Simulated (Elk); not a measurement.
## Cost against accuracy in the optics of RbCl

Aim: to see which settings the spectrum of RbCl depends on, and what each costs. The cell comes from an older database entry, whose edges can differ from later determinations, mostly by under a per cent.

Main program and level: Elk 11.2.3 (patched build); DFT, LDA, all-electron APW+lo, Dirac cores, scalar-relativistic bands, independent-particle optical response without local fields.

The database entry behind the starting cell differs from later determinations by our own check (about 0.5 % short), so it need not match the best structure at ambient conditions.

## 1. Set-up

Symmetry: Fm-3m, No. 225, cubic system. The conventional cell has a = 6.548 Å, b = 6.548 Å, c = 6.548 Å, α = 90.00°, β = 90.00°, γ = 90.00°. Nearest to Rb lie 6 Cl at 3.27 Å. Cl has 6 Rb at 3.27 Å nearest. Farther neighbours and most contacts between anions are not listed.

## 2. Ground state

First the ground state: is it a metal or has it a gap?

This step: DFT, LDA, all-electron APW+lo, Dirac cores, scalar-relativistic bands, ground state (Elk 11.2.3 (patched build)).

elk.in reads:

```
tasks
  0
  120

xctype
  3

nempty
  12

lorbcnd
  .true.

rgkmax
  7.0

swidth
  0.0018375

maxscl
  100

epsengy
  1e-05

sppath
  './'

avec
  0.000000000000 6.186963332025 6.186963332025
  6.186963332025 0.000000000000 6.186963332025
  6.186963332025 6.186963332025 0.000000000000

atoms
  2
  'Rb.in'
  1
  0.000000000000 0.000000000000 0.000000000000   0.000 0.000 0.000
  'Cl.in'
  1
  0.500000000000 0.500000000000 0.500000000000   0.000 0.000 0.000

ngridk
  8 8 8
```

The run is started by

```console
> OMP_NUM_THREADS=4 elk
```

Numbers of over 12 decimals in the logs are rounded to 6 here.

Output:

```text
┌─────────────────────────┐
│ Elk code version 11.2.3 │
└─────────────────────────┘

All units are atomic (Hartree, Bohr, etc.)

┌─────────────────────────────────────────────────┐
│ Ground-state run starting from atomic densities │
└─────────────────────────────────────────────────┘

Lattice vectors :
   0.000000000       6.186963332       6.186963332
   6.186963332       0.000000000       6.186963332
   6.186963332       6.186963332       0.000000000

Reciprocal lattice vectors :
 -0.5077761876      0.5077761876      0.5077761876
[...]
Charges :
 core                        :    38.00000000
 valence                     :    16.00000000
 interstitial                :    2.971549170
 muffin-tins (core leakage)
  species : 1 (Rb)
   atom 1                    :    35.39450479     (  0.8764604846E-04)
  species : 2 (Cl)
   atom 1                    :    15.63394604     (  0.7641920105E-05)
 total in muffin-tins        :    51.02845083
 total calculated charge     :    53.99992172
 total charge                :    54.00000000
 error                       :   0.7827686416E-04

┌──────────────────────────────┐
│ Self-consistent loop stopped │
└──────────────────────────────┘

Wrote STATE.OUT
[key lines of the parts left out:]
total energy                :     -3438.2784011322
```

Wall time 8.9 s (4 threads of Intel Xeon Platinum 8488C (Sapphire Rapids), shared host); peak memory 0.1 GiB; 22 s of CPU time.

This step gave:

| Quantity | Value |
| --- | --- |
| total energy | -3438 Ha |
| Fermi energy | 0.1927 eV |
| DOS at the Fermi level | 2.00e-9 states/eV/cell |
| gap on the k-mesh | 4.596 eV |
| direct gap on the mesh | 4.596 eV |

There is a gap, 4.60 eV on this mesh (points off the mesh can give less), so no carriers' term is needed.

## 3. Independent particles

The spectrum is a sum over vertical transitions between filled and empty bands at the fixed density, so many empty bands are needed.

This step: DFT, LDA, all-electron APW+lo, Dirac cores, scalar-relativistic bands, independent-particle optical response without local fields (Elk 11.2.3 (patched build)).

Changes to elk.in since step 2:

```diff
@@ -1,4 +1,6 @@
 tasks
-  0
-  120
+  121
+
+optcomp
+  1 1
 
@@ -17,9 +19,7 @@
 swidth
-  0.0018375
+  0.0055124
 
-maxscl
-  100
-
-epsengy
-  1e-05
+wplot
+  400 100 0
+  0.0 0.58799
```

The run is started by

```console
> OMP_NUM_THREADS=4 elk
```

Output:

```text
┌─────────────────────────────────┐
│ Elk code version 11.2.3 started │
└─────────────────────────────────┘

┌────────────────────┐
│ Current task : 121 │
└────────────────────┘

Info(dielectric):
 dielectric tensor written to EPSILON_ij.OUT
 optical conductivity written to SIGMA_ij.OUT
 for components
  i = 1, j = 1

┌──────────────────┐
│ Elk code stopped │
└──────────────────┘
```

Run time: 0.74 s. Hardware: 4 threads; peak memory 0.04 GiB; 2.8 s of CPU time.

This step gave:

| Property | Result |
| --- | --- |
| electronic dielectric constant ε∞, mean over x, y and z (by symmetry where fewer were run) | 2.623 |
| main peak of Im epsilon, first axis | 9.952 eV |

Values under the direct gap are tails of Lorentzian lines. Table of Im ε, E ∥ x by photon energy; read off at these points:

```
photon energy (eV)  Im ε, E ∥ x
              0.00            0
              0.50      0.00301
              1.00      0.00620
              1.50      0.00976
              2.00       0.0140
              2.50       0.0194
              3.00       0.0268
              3.50       0.0383
              4.00       0.0606
              4.50        0.158
              5.00        0.634
              5.50        0.608
              6.00         1.16
              6.50         1.98
              7.00         2.46
              7.50         3.10
              7.56         3.19
              8.00         2.42
              8.50         1.27
              9.00         1.56
              9.50         2.79
             10.00         4.09
             10.50         2.60
             11.00         1.55
             11.50         1.18
             12.00        0.724
             12.50         1.02
             13.00        0.838
             13.50         1.04
             14.00        0.984
             14.50         1.40
             15.00         2.05
             15.50         2.55
```

The most distinct maxima of the Im ε, E ∥ x lie at 7.56, 9.96 and 15.52 eV, the highest at 9.96 eV. 

## 4. RPA with local fields

Local fields let the induced charge screen the field inside the cell, which as a rule lowers ε, most along directions where the density is uneven.

This step: DFT, LDA, all-electron APW+lo, Dirac cores, scalar-relativistic bands, RPA, optical limit (Elk 11.2.3 (patched build)).

Changes to elk.in since step 3:

```diff
@@ -1,3 +1,9 @@
 tasks
-  121
+  320
+
+fxctype
+  1
+
+gmaxrf
+  2.0
```

The run is started by

```console
> OMP_NUM_THREADS=4 elk
```

Output:

```text
┌─────────────────────────────────┐
│ Elk code version 11.2.3 started │
└─────────────────────────────────┘

┌────────────────────┐
│ Current task : 320 │
└────────────────────┘

Info(tddftlr):
 Dielectric tensor written to EPSILON_TDDFT_ij.OUT
 Inverse written to EPSINV_TDDFT_ij.OUT
 Macroscopic part written to EPSM_TDDFT_ij.OUT
 for components
  i = 1, j = 1

 Faraday angle parameters Δδ and Δβ written to FARADAY.OUT
 MOKE Kerr angle written to KERR_TDDFT.OUT
 Magnetic linear dichroism (MLD) spectrum written to MLD.OUT

 Note that the q-vector is zero and therefore the head of the
 tensor is a 3 × 3 matrix and the wings are 3 × ngrf matrices

┌──────────────────┐
│ Elk code stopped │
└──────────────────┘
```

It took 2.5 min on 4 threads; peak memory 0.15 GiB.

Read-outs, printed or worked out from the files:

- electronic dielectric constant ε∞, mean over x, y and z (by symmetry where fewer were run): 2.260
- main peak of Im epsilon, first axis: 10.05 eV
- centre of weight of the strongest loss peak in the window: 11.99 eV

The runs together. Table of Im ε by photon energy; read off at these points:

```
photon energy (eV)  base run  RPA with local fields
              0.00         0                      -
              0.50   0.00301                0.00225
              1.00   0.00620                0.00464
              1.50   0.00976                0.00733
              2.00    0.0140                 0.0105
              2.50    0.0194                 0.0147
              3.00    0.0268                 0.0204
              3.50    0.0383                 0.0295
              4.00    0.0606                 0.0478
              4.50     0.158                  0.135
              5.00     0.634                  0.558
              5.50     0.608                  0.508
              6.00      1.16                  0.923
              6.50      1.98                   1.33
              7.00      2.46                   1.66
              7.50      3.10                   2.17
              7.56      3.19                   2.32
              7.64      3.12                   2.38
              8.00      2.42                   2.05
              8.50      1.27                  0.981
              9.00      1.56                  0.877
              9.50      2.79                   1.59
             10.00      4.09                   2.55
             10.50      2.60                   2.09
             11.00      1.55                   1.94
             11.50      1.18                   1.40
             12.00     0.724                  0.751
             12.50      1.02                  0.902
             13.00     0.838                  0.742
             13.50      1.04                  0.827
             14.00     0.984                  0.589
             14.50      1.40                  0.663
             15.00      2.05                  0.650
             15.50      2.55                  0.876
```

ε∞ goes from 2.62 to 2.26 and the main peak goes from 9.95 to 10.1 eV, at 16 times the base run's time with the bands' step included (this step alone took 2.5 min, against 0.74 s).

## 5. Bootstrap kernel

A long-range kernel whose strength is iterated with ε.

This step: DFT, LDA, all-electron APW+lo, Dirac cores, scalar-relativistic bands, linear-response TDDFT with the bootstrap kernel, optical limit (Elk 11.2.3 (patched build)).

Changes to elk.in since step 4:

```diff
@@ -4,3 +4,3 @@
 fxctype
-  1
+  210
```

The run is started by

```console
> OMP_NUM_THREADS=4 elk
```

Output:

```text
┌─────────────────────────────────┐
│ Elk code version 11.2.3 started │
└─────────────────────────────────┘

┌────────────────────┐
│ Current task : 320 │
└────────────────────┘
Info(tddftlr): done 10 bootstrap iterations
 head of matrix v⁻¹⸍² f_xc v⁻¹⸍² :   0.2686696470
  multiplied by -4π gives α :   -3.376202357
Info(tddftlr): done 20 bootstrap iterations
 head of matrix v⁻¹⸍² f_xc v⁻¹⸍² :   0.2685973815
  multiplied by -4π gives α :   -3.375294242

Info(tddftlr):
 Dielectric tensor written to EPSILON_TDDFT_ij.OUT
 Inverse written to EPSINV_TDDFT_ij.OUT
 Macroscopic part written to EPSM_TDDFT_ij.OUT
 for components
  i = 1, j = 1

 Faraday angle parameters Δδ and Δβ written to FARADAY.OUT
 MOKE Kerr angle written to KERR_TDDFT.OUT
 Magnetic linear dichroism (MLD) spectrum written to MLD.OUT

 Note that the q-vector is zero and therefore the head of the
 tensor is a 3 × 3 matrix and the wings are 3 × ngrf matrices

┌──────────────────┐
│ Elk code stopped │
└──────────────────┘
```

Run time: 2.6 min. Hardware: 4 threads; peak memory 0.15 GiB.

Read-outs, printed or worked out from the files:

* electronic dielectric constant ε∞, mean over x, y and z (by symmetry where fewer were run): 2.646
* main peak of Im epsilon, first axis: 6.526 eV
* centre of weight of the strongest loss peak in the window: 11.55 eV

The Im ε has structure finer than the step of the table below, so its rows give means over 0.5 eV, whole bins alone (the curve runs from 0.0400 to 16.0 eV). Peaks (eV: height): RPA with local fields 7.64: 2.38, 10.04: 2.62, 10.76: 2.50; bootstrap kernel 5.04: 1.67, 5.84: 2.53, 6.52: 3.42, 7.48: 3.14, 9.92: 3.11.

The runs together. Im ε against photon energy; means over each step:

```
photon energy (eV)  RPA with local fields  bootstrap kernel
               0.5                0.00226           0.00388
               1.0                0.00466           0.00803
               1.5                0.00735            0.0128
               2.0                 0.0106            0.0188
               2.5                 0.0147            0.0267
               3.0                 0.0205            0.0386
               3.5                 0.0298            0.0589
               4.0                 0.0495             0.106
               4.5                  0.135             0.334
               5.0                  0.461              1.18
               5.5                  0.540              1.47
               6.0                  0.935              2.22
               6.5                   1.24              2.86
               7.0                   1.59              2.89
               7.5                   2.11              2.89
               8.0                   1.93              1.79
               8.5                  0.972              1.04
               9.0                  0.928              1.51
               9.5                   1.56              2.35
              10.0                   2.26              2.65
              10.5                   2.20              2.01
              11.0                   1.96              1.40
              11.5                   1.38              1.01
              12.0                  0.793             0.633
              12.5                  0.865             0.771
              13.0                  0.739             0.669
              13.5                  0.776             0.758
              14.0                  0.591             0.616
              14.5                  0.648             0.734
              15.0                  0.681             0.845
              15.5                  0.866              1.07
```

Against “RPA with local fields”: ε∞ goes from 2.26 to 2.65, the main peak, at 10.1 eV before, now lies at 6.53 eV (another peak of like height takes the lead) and the centre of weight of the strongest loss peak goes from 12.0 to 11.6 eV, at about the same cost with the bands' step included (this step alone took 2.6 min, against 2.5 min).

## 6. Ground state with PBE

The potential changes, so the ground state is converged anew from the last density.

This step: DFT, PBE, all-electron APW+lo, Dirac cores, scalar-relativistic bands, ground state (Elk 11.2.3 (patched build)).

Changes to elk.in since step 5:

```diff
@@ -1,15 +1,7 @@
 tasks
-  320
-
-fxctype
-  210
-
-gmaxrf
-  2.0
-
-optcomp
-  1 1
+  1
+  120
 
 xctype
-  3
+  20
 
@@ -25,7 +17,9 @@
 swidth
-  0.0055124
+  0.0018375
 
-wplot
-  400 100 0
-  0.0 0.58799
+maxscl
+  100
+
+epsengy
+  1e-05
```

The run is started by

```console
> OMP_NUM_THREADS=4 elk
```

Output:

```text
r-nuclear             :     -362.56014519732
 electron-nuclear            :     -7588.2120660983
 Hartree                     :      1112.8279778811
 Madelung                    :     -4154.0135587369
 xc potential                :     -165.83903398798
 exchange                    :     -126.52295341292
 correlation                 :     -2.484702
 electron entropic           :    -0.44343878259161E-11
 total energy                :     -3441.7729590835

Density of states at Fermi energy :   0.5442169159E-07
 (states/Hartree/unit cell)

[...]
Charges :
 core                        :    38.00000000
 valence                     :    16.00000000
 interstitial                :    2.913277716
 muffin-tins (core leakage)
  species : 1 (Rb)
   atom 1                    :    35.40963697     (  0.9276542082E-04)
  species : 2 (Cl)
   atom 1                    :    15.67708532     (  0.1514738566E-04)
 total in muffin-tins        :    51.08672228
 total calculated charge     :    53.99990857
 total charge                :    54.00000000
 error                       :   0.9142915588E-04

┌──────────────────────────────┐
│ Self-consistent loop stopped │
└──────────────────────────────┘

Wrote STATE.OUT
[key lines of the parts left out:]
total energy                :     -3443.1230710956
```

Run time: 11 s. Hardware: 4 threads; peak memory 0.1 GiB.

Numbers from this step:

```
total energy           : -3443 Ha
Fermi energy           : 0.4533 eV
gap on the k-mesh      : 5.074 eV
direct gap on the mesh : 5.074 eV
```

With PBE the gap on the mesh is 5.07 eV, against 4.60 eV in the first ground state.

## 7. Functional PBE

The cell stays as it is, so only the potential changes with the functional.

This step: DFT, PBE, all-electron APW+lo, Dirac cores, scalar-relativistic bands, independent-particle optical response without local fields (Elk 11.2.3 (patched build)).

Changes to elk.in since step 6:

```diff
@@ -1,4 +1,6 @@
 tasks
-  1
-  120
+  121
+
+optcomp
+  1 1
 
@@ -17,9 +19,7 @@
 swidth
-  0.0018375
+  0.0055124
 
-maxscl
-  100
-
-epsengy
-  1e-05
+wplot
+  400 100 0
+  0.0 0.58799
```

The run is started by

```console
> OMP_NUM_THREADS=4 elk
```

Output:

```text
┌─────────────────────────────────┐
│ Elk code version 11.2.3 started │
└─────────────────────────────────┘

Info(readinput): the functional depends on the density's gradient
 muffin-tin radial points multiplied by    2.00000
 (not where nrmtscf is given)

┌────────────────────┐
│ Current task : 121 │
└────────────────────┘

Info(dielectric):
 dielectric tensor written to EPSILON_ij.OUT
 optical conductivity written to SIGMA_ij.OUT
 for components
  i = 1, j = 1

┌──────────────────┐
│ Elk code stopped │
└──────────────────┘
```

Elapsed: 0.92 s, on 4 threads; peak memory 0.04 GiB; 3.4 s of CPU time.

Read-outs, printed or worked out from the files:

| Item | Value |
| --- | --- |
| electronic dielectric constant ε∞, mean over x, y and z (by symmetry where fewer were run) | 2.499 |
| main peak of Im epsilon, first axis | 10.21 eV |
| centre of weight of the strongest loss peak in the window | 11.72 eV |

The runs together. The Im ε by photon energy; read off at these points:

```
photon energy (eV)  base run  functional PBE
              0.00         0               0
              0.50   0.00301         0.00243
              1.00   0.00620         0.00498
              1.50   0.00976         0.00778
              2.00    0.0140          0.0110
              2.50    0.0194          0.0150
              3.00    0.0268          0.0201
              3.50    0.0383          0.0272
              4.00    0.0606          0.0384
              4.50     0.158          0.0602
              5.00     0.634           0.156
              5.50     0.608           0.629
              6.00      1.16           0.646
              6.50      1.98            1.20
              7.00      2.46            2.07
              7.50      3.10            2.34
              7.56      3.19            2.35
              8.00      2.42            3.03
              8.50      1.27            1.85
              9.00      1.56            1.16
              9.50      2.79            2.22
             10.00      4.09            3.06
             10.20      2.96            3.90
             10.50      2.60            3.02
             11.00      1.55            2.48
             11.50      1.18            1.27
             12.00     0.724           0.739
             12.50      1.02           0.847
             13.00     0.838           0.787
             13.50      1.04           0.905
             14.00     0.984           0.847
             14.50      1.40            1.08
             15.00      2.05            1.53
             15.50      2.55            2.48
```

ε∞ goes from 2.62 to 2.50 and the main peak goes from 9.95 to 10.2 eV, at about the same cost with the bands' step included (this step alone took 0.92 s, against 0.74 s).

## 8. Ground state with TB-mBJ

This step: DFT, mBJ, all-electron APW+lo, Dirac cores, scalar-relativistic bands, ground state (Elk 11.2.3 (patched build)).

Changes to elk.in since step 7:

```diff
@@ -1,9 +1,10 @@
 tasks
-  121
-
-optcomp
-  1 1
+  1
+  120
 
 xctype
-  20
+  100 208 12
+
+metagga
+  .true.
 
@@ -19,7 +20,9 @@
 swidth
-  0.0055124
+  0.0018375
 
-wplot
-  400 100 0
-  0.0 0.58799
+maxscl
+  100
+
+epsengy
+  1e-05
```

The run is started by

```console
> OMP_NUM_THREADS=4 elk
```

Output:

```text
 1113.5998333456
 Madelung                    :     -4157.5483239672
 xc potential                :     -171.09688777489
 exchange                    :      0.000000
 correlation                 :      0.000000
 electron entropic           :    -0.44576852409345E-11
 total energy                :     -3310.8694200813

Density of states at Fermi energy :   0.5442365874E-07
 (states/Hartree/unit cell)

Estimated indirect band gap :   0.1871923165
 from k-point 1 to k-point 1
Estimated direct band gap   :   0.1871923165
 at k-point 1

[...]
valence                     :    16.00000000
 interstitial                :    2.615125612
 muffin-tins (core leakage)
  species : 1 (Rb)
   atom 1                    :    35.49869246     (  0.8711192321E-04)
  species : 2 (Cl)
   atom 1                    :    15.88618192     (  0.1483258715E-04)
 total in muffin-tins        :    51.38487439
 total calculated charge     :    53.99991603
 total charge                :    54.00000000
 error                       :   0.8397236824E-04

Tran-Blaha '09 constant c :    1.394906664

┌──────────────────────────────┐
│ Self-consistent loop stopped │
└──────────────────────────────┘

Wrote STATE.OUT
[key lines of the parts left out:]
total energy                :     -3313.5659894363
```

It took 41 s on 4 threads; peak memory 0.19 GiB.

This step gave:

```
Fermi energy           : 1.257 eV
gap on the k-mesh      : 8.009 eV
direct gap on the mesh : 8.009 eV
```

With TB-mBJ the gap on the mesh is 8.01 eV, against 4.60 eV in the first ground state.

(Continued in part 2 of 3.)

[Machine, clock and banner lines and Python warnings are left out of the logs.]

[Logs are printed without paths, hosts, clocks, repeated set-up lines and the standing remarks that a program may print on its own settings, such as how far it seeks lower states.]

[Hosts, paths, dates, database ids (printed as entryN), source tags and the programs' standing remarks are cut or masked in the printed files.]
